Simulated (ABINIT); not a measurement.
Two runs on CaF2 (Fluorite).

It takes space group Fm-3m (No. 225, cubic). The conventional cell has a = 5.462 Å, b = 5.462 Å, c = 5.462 Å, α = 90.00°, β = 90.00°, γ = 90.00°. Nearest to Ca lie 8 F at 2.37 Å. Nearest to F lie 4 Ca at 2.37 Å. Farther neighbours and most contacts between anions are not listed.

```
Ca F
1.0
     0.00000    2.73100    2.73100
     2.73100    0.00000    2.73100
     2.73100    2.73100    0.00000
Ca F
1 2
Direct
  0.00000 0.00000 0.00000
  0.25000 0.25000 0.25000
  0.75000 0.75000 0.75000
```

The cell and positions come from the Crystallography Open Database and are kept as given unless a step says otherwise.

The first (ABINIT, G0W0 on LDA, norm-conserving files, 4×4×4 mesh, 28 bands, screening to 87.1 eV, Godby-Needs plasmon pole) moved the gap on the mesh from 6.95 eV to 11.03 eV.

What gap does the second give (ABINIT, self-consistent COHSEX on LDA, norm-conserving files, 4×4×4 mesh, 28 bands, screening to 87.1 eV, static, carried to self-consistency)?

12.93 eV, that is +1.90 eV from the first. The static self-energy lacks the factor Z, and iterating it weakens the screening, so it overshoots.

The 4×4×4 mesh is coarse for this cell, which bears on the long-range parts of exchange and screening.

In the updated screening the q = 0 part is built from Kohn-Sham bands under a rigid shift, the other q from the quasiparticle levels.

Measured cost of this study's runs, whether or not they are used above (ABINIT, LDA, CaF2, 3 atoms, cutoff 36 Ha), all on 4 MPI ranks of Arm Neoverse N1, shared host:

| run | k-mesh | bands | screening cutoff | frequencies | runs | wall time |
| --- | --- | --- | --- | --- | --- | --- |
| SCF | 6×6×6 | – | – | – | 1 | 15 s |
| states at fixed density | 4×4×4 | 32 | – | – | 1 | 8 s |
| screening | 4×4×4 | 28 | 3.2 Ha | plasmon pole | 1 | 8.2 s |
| G0W0 self-energy | 4×4×4 | 28 | 3.2 Ha | plasmon pole | 1 | 4.6 s |
| self-consistent COHSEX self-energy, one cycle | 4×4×4 | 28 | 3.2 Ha | – | 4 | 58 s each |
| screening, one cycle | 4×4×4 | 28 | 3.2 Ha | – | 6 | 4.2 to 7 s each |

Each time is that of one step. Some steps read the files of earlier runs, which need not all be listed here.

[Paths, hosts, dates, memory and timing lines, banners, echoed tables and standing remarks are left out of the program output.]

[Logs are printed without paths, hosts, clocks, repeated set-up lines and the standing remarks that a program may print on its own settings, such as how far it seeks lower states.]

[Runs of the session that timed out or met a known fault of the program may be left out.]

[Hosts, paths, dates, database ids (printed as entryN), source tags and the programs' standing remarks are cut or masked in the printed files.]

[G0W0 gaps are taken among the corrected bands and points alone; a level outside them can change the order at an edge.]

[Where the unnamed code stands beside ABINIT at settings called matched, ABINIT's density can come from a denser mesh and the files from another edition; pairs whose starting gaps differed by over 0.03 eV were left out, so agreement reads better than it is.]
